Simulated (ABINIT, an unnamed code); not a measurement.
# HfS2 (P-3m1): third-order response, part 4 of 4

Aim: Raman and infrared lines of HfS2 (P-3m1).

ABINIT 10.8.3; DFT LDA, scalar-relativistic, plane waves, PseudoDojo norm-conserving pseudopotentials.

So far, mean static dielectric constant: step 7 (zone-centre analysis) 34.4; step 8 (ASR 0, chneut 0) 34.7.

### 9. The same in the unnamed code

The same cell, potentials and cutoff go through another code, on another k mesh. Its k mesh is centred on Γ.

This step: DFT LDA, scalar-relativistic, plane waves, PseudoDojo norm-conserving pseudopotentials (unnamed code).

Input file input.yaml:

```yaml
crystal:
  lattice:
    - [3.5496818752, 0.0, 0.0]
    - [-1.7748409376, 3.0741146793, 0.0]
    - [0.0, 0.0, 5.6761431586]
  atoms:
    - { symbol: Hf, position: [0.0, 0.0, 0.0] }
    - { symbol: S, position: [0.6666666667, 0.3333333333, 0.7460501605] }
    - { symbol: S, position: [0.3333333333, 0.6666666667, 0.2539498395] }
kpoints:
  mp_grid: { grid: [9, 9, 6] }
hamiltonian:
  xc: lda
  pseudopotentials: { kind: nc, accuracy: standard }
scf:
  occupations: { method: fixed }
output:
  eigenvalues: true
basis:
  ecutwfc: 680.285
phonons:
  method: dfpt
  dielectric: true
  rigid_motions: translations
  raman: true
```

On the command line:

```console
> dft run input.yaml --threads 16 --pin off --max-ram 32768MiB --backend cpu --events-out ev --progress --plain --runs-dir out
```

Output:

```text
Warning: basis.ecutwfc = 680.285 eV is below the records' recommended 789.130201 eV, and the density's cutoff is lower with it unless basis.ecutrho_ratio is high enough to keep the records' density cutoff: compare with a run at a higher cutoff
Engine: dft, aarch64-unknown-linux-gnu
Pseudopotentials: kind: nc
Pseudopotential: Hf, nc, valence charge 12, recommended cutoff 789.130201 eV (normal), Hf.nc.paw (PseudoDojo's, or run here from an input of PseudoDojo's; its table is named by hamiltonian.pseudopotentials.accuracy)
Pseudopotential: S, nc, valence charge 6, recommended cutoff 734.707429 eV (normal), S.nc.paw (PseudoDojo's, or run here from an input of PseudoDojo's; its table is named by hamiltonian.pseudopotentials.accuracy)
Functional definition: SPW92
  exchange = slater_x
  correlation = pw_c
Crystal: 3 atoms, lattice volume = 61.939 Å³
Basis set: ecut = 680.285 eV, 2503 PW (Γ), exchange–correlation on 64×64×100 points (8 copies of the dense FFT grid, shifted against one another)
Bands: 16, of which v1, the nominal top of the filled ones, is band 12 counted from 1 (11 counted from 0)
Symmetry: 12 space group operations
k-points: 140 of 486 (irreducible under 2 space group operations, time reversal used)
Non-local potential: Hf, projectors of the file, l = 0: 2, l = 1: 2, l = 2: 2, l = 3: 2
Non-local potential: S, projectors of the file, l = 0: 2, l = 1: 2, l = 2: 2
Initial density: superposition of atomic densities (chi_scale 0.1, normalization cell, long waves kept (reshape's long-wave potential 0.05 eV rms))
Initial wavefunctions: pseudopotential atomic-orbital guess
Functional: x = slater, c = lda
SCF iter   1: F=—  HF=-2143.827472 eV  |F-HF|=—  |Δ(HF+E_count)|=         —  Δρ=5.11e-2  dr2=4.94e0  ethr=3.10e-3  ⟨swp⟩=5.5  Hψ=11817  notcnv=0  defer=235
preconditioner: auto → Resta (q_TF=auto, 2.330 Å⁻¹)  ε∞=6.3  [insulator: Δε(μ)=0.408 eV  Ē_g=8.237 eV  n_scr=22 (ndim 8)  ℏωp=18.9 eV  f_vac=0.000  ε∞_Penn≈6.3]
SCF iter   2: F=—  HF=-2142.831364 eV  |F-HF|=—  |Δ(HF+E_count)|=   9.96e-1  Δρ=2.21e-2  dr2=6.33e-1  ethr=3.10e-3  ⟨swp⟩=3.3  Hψ=4857  notcnv=0  defer=242
SCF iter   3: F=—  HF=-2142.667636 eV  |F-HF|=—  |Δ(HF+E_count)|=   1.64e-1  Δρ=7.43e-3  dr2=5.11e-2  ethr=2.64e-3  ⟨swp⟩=2.2  Hψ=3394  notcnv=0  defer=252
SCF iter   4: F=—  HF=-2142.655466 eV  |F-HF|=—  |Δ(HF+E_count)|=   1.22e-2  Δρ=2.01e-3  dr2=3.31e-3  ethr=2.13e-4  ⟨swp⟩=2.6  Hψ=3732  notcnv=0  defer=276
SCF iter   5: F=—  HF=-2142.655271 eV  |F-HF|=—  |Δ(HF+E_count)|=   1.95e-4  Δρ=4.52e-4  dr2=1.34e-4  ethr=1.38e-5  ⟨swp⟩=2.4  Hψ=3608  notcnv=0  defer=276
SCF iter   6: F=—  HF=-2142.655321 eV  |F-HF|=—  |Δ(HF+E_count)|=   5.02e-5  Δρ=6.68e-5  dr2=2.37e-6  ethr=5.58e-7  ⟨swp⟩=2.5  Hψ=3684  notcnv=0  defer=266
SCF iter   7: F=—  HF=-2142.655321 eV  |F-HF|=—  |Δ(HF+E_count)|=   3.58e-7  Δρ=1.28e-5  dr2=1.07e-7  ethr=9.86e-9  ⟨swp⟩=2.6  Hψ=4066  notcnv=0  defer=239
SCF iter   8: F=—  HF=-2142.655321 eV  |F-HF|=—  |Δ(HF+E_count)|=   1.78e-8  Δρ=2.81e-6  dr2=5.96e-9  ethr=4.47e-10  ⟨swp⟩=2.4  Hψ=3617  notcnv=0  defer=234
SCF iter   9: F=-2142.655321 eV  HF=-2142.655321 eV  |F-HF|=1.32e-11  |Δ(HF+E_count)|=   1.35e-9  Δρ=3.44e-7  dr2=7.13e-11  ethr=1.00e-12  ⟨swp⟩=14.0  Hψ=22338  notcnv=0
SCF 1 converged in 9 iterations: F = -2142.655321 eV  dr2 = 7.13e-11
NSCF: frozen V_eff on 8 k-points
DFPT response loops at Γ: preconditioner auto → Resta (q_TF=auto, 2.330 Å⁻¹)  ε∞=9.6 (no band partly filled); β = 1.00, the filter's whole step (`scf.mixing.beta` (0.50) is not read by the response loops at its default; to damp them type it under 1.00, their step now; it binds the ground state too); Broyden in place of MSR1
── the response to a field inside a basis, on 14×14×8 k-points: an SCF that follows is theirs, and a resumed run solves both again ──
Bands: 13, of which v1, the nominal top of the filled ones, is band 12 counted from 1 (11 counted from 0)
k-points: 420
Initial density: handed on by an earlier stage of this run
Initial wavefunctions: pseudopotential atomic-orbital guess (no wavefunctions were taken with the density)
Eigensolver: Dense (420 Hₖ)
SCF iter   1: F=—  HF=-2142.656005 eV  |F-HF|=—  |Δ(HF+E_count)|=         —  Δρ=2.64e-4  dr2=9.76e-6  ethr=1.00e-1
preconditioner: auto → Resta (q_TF=auto, 2.330 Å⁻¹)  ε∞=8.9  [insulator: Δε(μ)=0.702 eV  Ē_g=6.732 eV  n_scr=22 (ndim 8)  ℏωp=18.9 eV  f_vac=0.005  ε∞_Penn≈8.9]
SCF iter   2: F=—  HF=-2142.656004 eV  |F-HF|=—  |Δ(HF+E_count)|=   1.62e-6  Δρ=1.31e-4  dr2=1.41e-6  ethr=4.06e-8
SCF iter   3: F=—  HF=-2142.656004 eV  |F-HF|=—  |Δ(HF+E_count)|=   1.09e-7  Δρ=2.39e-5  dr2=5.57e-8  ethr=5.88e-9
SCF iter   4: F=—  HF=-2142.656004 eV  |F-HF|=—  |Δ(HF+E_count)|=   1.95e-9  Δρ=1.79e-6  dr2=1.42e-9  ethr=2.32e-10
SCF iter   5: F=-2142.656004 eV  HF=-2142.656004 eV  |F-HF|=3.64e-12  |Δ(HF+E_count)|=  1.86e-10  Δρ=3.13e-7  dr2=4.39e-11  ethr=5.90e-12
SCF 1 converged in 5 iterations: F = -2142.656004 eV  dr2 = 4.39e-11
DFPT response loops at Γ: preconditioner auto → Resta (q_TF=auto, 2.330 Å⁻¹)  ε∞=9.2 (no band partly filled); β = 1.00, the filter's whole step (`scf.mixing.beta` (0.50) is not read by the response loops at its default; to damp them type it under 1.00, their step now; it binds the ground state too); Broyden in place of MSR1
DFPT response loops at Γ: mixed as the last ones told, above
WARN: field response: ε∞ stands inside a basis, on 14×14×8 points; the force constants stand on the 9×9×6 k-mesh, whose period is 12.48 times the interband length at k = (0.0000, 0.4444, 0.0000), direct gap 2.391 eV, under 14: take them and everything formed from them as unconverged, and compare with a denser kpoints.mp_grid
SCF converged after 9 iterations
Free energy (F): -2142.655321 eV
Harris-Foulkes:  -2142.655321 eV  (|F-HF|=1.32e-11)
Internal energy: -2142.655321 eV  (E = F + TS)
E sigma→0 (E₀):  -2142.655321 eV
Fermi energy:    8.271861 eV
--- Per-component energies (eV) ---
  E_band       = -192.080182
  E_kinetic    = 605.177516
  E_local      = -1391.502960  (includes V_loc(G=0)·N_el)
  E_nonlocal   = 153.589240
  E_hartree    = 428.320004
  E_xc         = -558.426097
  E_vxc        = -415.983997  (∫ρ·V_xc dr)
  E_ewald      = -1379.813024
  E_smearing   = -0.000000  (= −TS)
  E_closure    = 0.000000  (closes the sum)
  Σ components = -2142.655321   (vs F -2142.655321, Δ=0.00e0)
--- Band table (eV; the first three rows and the last of 140) ---
  k-point 0: bands = [... 8 lower, 5.2065, 8.1120, 8.1120, 8.2719, 9.9805, 9.9805, 10.5221, 13.4620]
  k-point 1: bands = [... 8 lower, 5.2211, 7.6978, 8.0587, 8.0587, 9.9639, 9.9639, 10.7098, 13.6088]
  k-point 2: bands = [... 8 lower, 5.2514, 6.6110, 7.9549, 7.9549, 9.9302, 9.9302, 10.8824, 13.9301]
  k-point 139: bands = [... 8 lower, 5.5128, 5.6924, 6.0536, 6.8875, 10.5139, 10.5834, 12.2847, 13.4882]
--- Phonons (Γ-DFPT): 4 representative perturbations + reference, on 140 of 486 k-points (Σ response iterations 12) ---
  k mesh reduced under 2 symmetry operations, with k and −k counted as one. Each operation leaves every solved perturbation unchanged. A smaller set is not considered because the run solves the response to a homogeneous field
  ASR residual: 2.240e-4 → 0.000e0 eV/Å²; symmetrization residual: 1.743e-5 eV/Å²
  ASR residual per site (eV/Å²): 1.66e-4 2.24e-4 2.24e-4
  Γ frequencies (cm⁻¹): 0.00 0.00 0.00 154.75 154.75 265.02 265.02 308.65 334.70
  ε∞ (high-frequency dielectric tensor):
       11.956130     0.000000     0.000000
        0.000000    11.956130     0.000000
        0.000000     0.000000     6.683506
  ε⁰ (static dielectric tensor: ions relaxed, cell fixed):
       45.205028    -0.000000     0.000000
       -0.000000    45.205028     0.000000
        0.000000     0.000000     7.485023
  ε⁰ − ε∞ (ionic part):
       33.248898    -0.000000     0.000000
       -0.000000    33.248898     0.000000
        0.000000     0.000000     0.801517
  softest optical mode at Γ: 154.75 cm⁻¹; the repairs (sum rule, projections) moved no ω² at Γ by more than (1.80 cm⁻¹)²
  Born effective charges Z* (e; rows j = field, columns β = displacement):
    site 0:
         6.87607   -0.00000    0.00000
        -0.00000    6.87607   -0.00000
         0.00000   -0.00000    2.12933
    site 1:
        -3.43803    0.00000   -0.00000
         0.00000   -3.43803    0.00000
        -0.00000    0.00000   -1.06466
    site 2:
        -3.43803    0.00000   -0.00000
         0.00000   -3.43803   -0.00000
        -0.00000   -0.00000   -1.06466
  Z* charge neutrality: 1.906e-3 e pre-enforcement
  solved inside a basis spanned on kpoints, on 14×14×8 k-points transformed towards the longest dipole: ε∞ is read to err by 4.8e-2, Z* by 5.1e-2 e (field_mesh: kpoints solves on kpoints); Z* is corrected for what the basis lacks
  Raman tensors (in the event stream and the table raman_tensors.tsv): an entry may err by 1.2e-1 Å², one of the second-order susceptibility by 9.2e-20 pm/V (basis, points and sum rule); their sum over the sites missed zero by 1.066e-14 Å² ahead of its enforcement
  optical modes at Γ without the LO–TO term, one row a degenerate level:
      ω (cm⁻¹)  modes    IR ((D/Å)²/amu)  static Raman (Å⁴/amu)  depolarisation
        154.75      2            46.2463                 0.0000               —
        265.02      2             0.0000               139.8656           0.750
        308.65      1             2.2174                 0.0000               —
        334.70      1             0.0000              2156.1859           0.007
  optical modes at Γ + LO–TO along q̂ = [1.0000, 0.0000, 0.0000]:
      ω (cm⁻¹)  modes    IR ((D/Å)²/amu)  static Raman (Å⁴/amu)  depolarisation
        154.75      1            23.1231                 0.0000               —
        265.02      2             0.0000               139.8656           0.750
        300.91      1            23.1231                 0.0000               —
        308.65      1             2.2174                 0.0000               —
        334.70      1             0.0000              2156.1859           0.007
  optical modes at Γ + LO–TO along q̂ = [0.0000, 1.0000, 0.0000]:
      ω (cm⁻¹)  modes    IR ((D/Å)²/amu)  static Raman (Å⁴/amu)  depolarisation
        154.75      1            23.1231                 0.0000               —
        265.02      2             0.0000               139.8656           0.750
        300.91      1            23.1231                 0.0000               —
        308.65      1             2.2174                 0.0000               —
        334.70      1             0.0000              2156.1859           0.007
  optical modes at Γ + LO–TO along q̂ = [0.0000, 0.0000, 1.0000]:
      ω (cm⁻¹)  modes    IR ((D/Å)²/amu)  static Raman (Å⁴/amu)  depolarisation
        154.75      2            46.2463                 0.0000               —
        265.02      2             0.0000               139.8656           0.750
        326.63      1             2.2174                 0.0000               —
        334.70      1             0.0000              2156.1859           0.007
```

It took 2.1 min on 16 threads of Arm Neoverse V2, shared host; peak memory 4.2 GiB.

This step gave:

```yaml
gap_on_the_k_mesh: 0.6561 eV
sum_rule_residual_before_enforcement: 2.24e-4 eV/Å²
miss_of_the_charge_sum_rule: 0.001906 e
estimated_error_of_the_dielectric_tensor: 0.04805
estimated_error_of_the_born_charges: 0.05093 e
highest_optical_zone_centre_mode_no_lo_to_term: 334.7 cm⁻¹
mean_high_frequency_dielectric_constant: 10.20
largest_born_charge_in_size_third_of_the_trace: 5.294 e
mean_static_dielectric_constant: 32.63
```

Transverse modes. Lines of the infrared spectrum (strongest = 100):

```
position (cm⁻¹)  label  IR intensity ((D/Å)²/amu), degenerate modes summed, relative
            155     Eu                                                           100
            265     Eg                                                           0.0
            309    A2u                                                           4.8
            335    A1g                                                           0.0
```

Activity x (w_L - w)^4 (n + 1)/w, 532 nm, 300 K. Raman lines, with heights relative to the strongest:

| position (cm⁻¹) | label | Stokes intensity, strongest 100 |
| --- | --- | --- |
| 155 | Eu | 0.0 |
| 265 | Eg | 9.2 |
| 309 | A2u | 0.0 |
| 335 | A1g | 100 |

The log warns that the force constants on this k mesh are to be taken as unconverged.

### 10. The two compared: ABINIT PseudoDojo and the unnamed code, PseudoDojo

Worked out from the results:

```yaml
root_mean_square_difference: 0.06 cm⁻¹
largest_difference: 0.07 cm⁻¹
```

Frequencies side by side, by row:

| q (reciprocal lattice) | mode | ABINIT PseudoDojo (cm⁻¹) | unnamed code, PseudoDojo (cm⁻¹) |
| --- | --- | --- | --- |
| 0 0 0 | 1 | 0 | 0 |
| 0 0 0 | 2 | 0 | 0 |
| 0 0 0 | 3 | 0 | 0 |
| 0 0 0 | 4 | 154.8 | 154.8 |
| 0 0 0 | 5 | 154.8 | 154.8 |
| 0 0 0 | 6 | 265 | 265 |
| 0 0 0 | 7 | 265 | 265 |
| 0 0 0 | 8 | 308.7 | 308.6 |
| 0 0 0 | 9 | 334.6 | 334.7 |

The two runs side by side. Further quantities:

```csv
quantity,ABINIT PseudoDojo,"unnamed code, PseudoDojo"
mean ε∞,10.72,10.2
"largest Born charge in size (e; the first before, the second after the charge sum rule)",5.402,5.294
summed Raman activity (Å⁴/amu),2117,2296
```

At the zone centre the largest difference (acoustic modes at Γ apart) is 0.02 % of the highest mode; the summed Raman activity differs by 7.8 %.

### 11. Outcome

| Quantity | Value |
| --- | --- |
| space group after relaxation | P-3m1 |
| volume per atom | 20.6 Å³ |
| highest optical zone-centre mode (no LO-TO term) | 334.6 cm⁻¹ |
| lowest optical zone-centre mode | 154.8 cm⁻¹ |
| highest mode moved by the LO-TO term (probably not converged in the k mesh) | 326.6 cm⁻¹ |
| mean high-frequency dielectric constant (probably not converged in the k mesh) | 10.7 |
| largest Born charge in size (third of the trace) (probably not converged in the k mesh) | 5.40 e |
| mean static dielectric constant (probably not converged in the k mesh) | 34.4 |
| imaginary optical modes at the zone centre (no q mesh in this session) | none |
| largest difference from the unnamed code, PseudoDojo | 0.07 cm⁻¹ |

The largest Raman activity of HfS2 (P-3m1) lies at 335 cm⁻¹. At the LDA level the optical modes of HfS2 (P-3m1) at the zone centre (no LO-TO term) run from 155 to 335 cm⁻¹. Along the directions run, the highest mode that the macroscopic field moves lies at 327 cm⁻¹. Lattice motion raises the mean dielectric constant from 10.72 to 34.42. The Born charges miss their sum rule by 0.099 e, a sign that the k mesh or the cutoff is short for the field response. The Raman intensities rest on static tensors of the transverse modes; green light lies near or above this gap, where resonance changes them. ε∞, the Born charges and what follows from them are probably not converged in the k mesh. ABINIT PseudoDojo and the unnamed code, PseudoDojo agree to 0.07 cm⁻¹ (0.02 % of the highest mode compared) on all solved modes but the acoustic ones at Γ, without the LO-TO term. The mean ε∞ is 10.72 against 10.20: the first is summed on the ground state's k mesh, while the unnamed code refines the mesh of its field response. These are harmonic frequencies at zero temperature: anharmonic shifts and linewidths and thermal expansion are left out. Spin-orbit coupling is left out, which can matter for the heavy elements here. The unnamed code warns that the cutoff lies 14 % under the one recommended for these files; agreement at one cutoff is not convergence. The unnamed code's log warns that force constants on this k mesh are to be taken as unconverged. The structure comes from a database and need not be the phase that is stable at ambient conditions.

[Host names and launcher messages were left out of these logs when they were recorded.]

[Logs are printed without paths, hosts, clocks, repeated set-up lines and the standing remarks that a program may print on its own settings, such as how far it seeks lower states.]

[Hosts, paths, dates, database ids (printed as entryN), source tags and the programs' standing remarks are cut or masked in the printed files.]
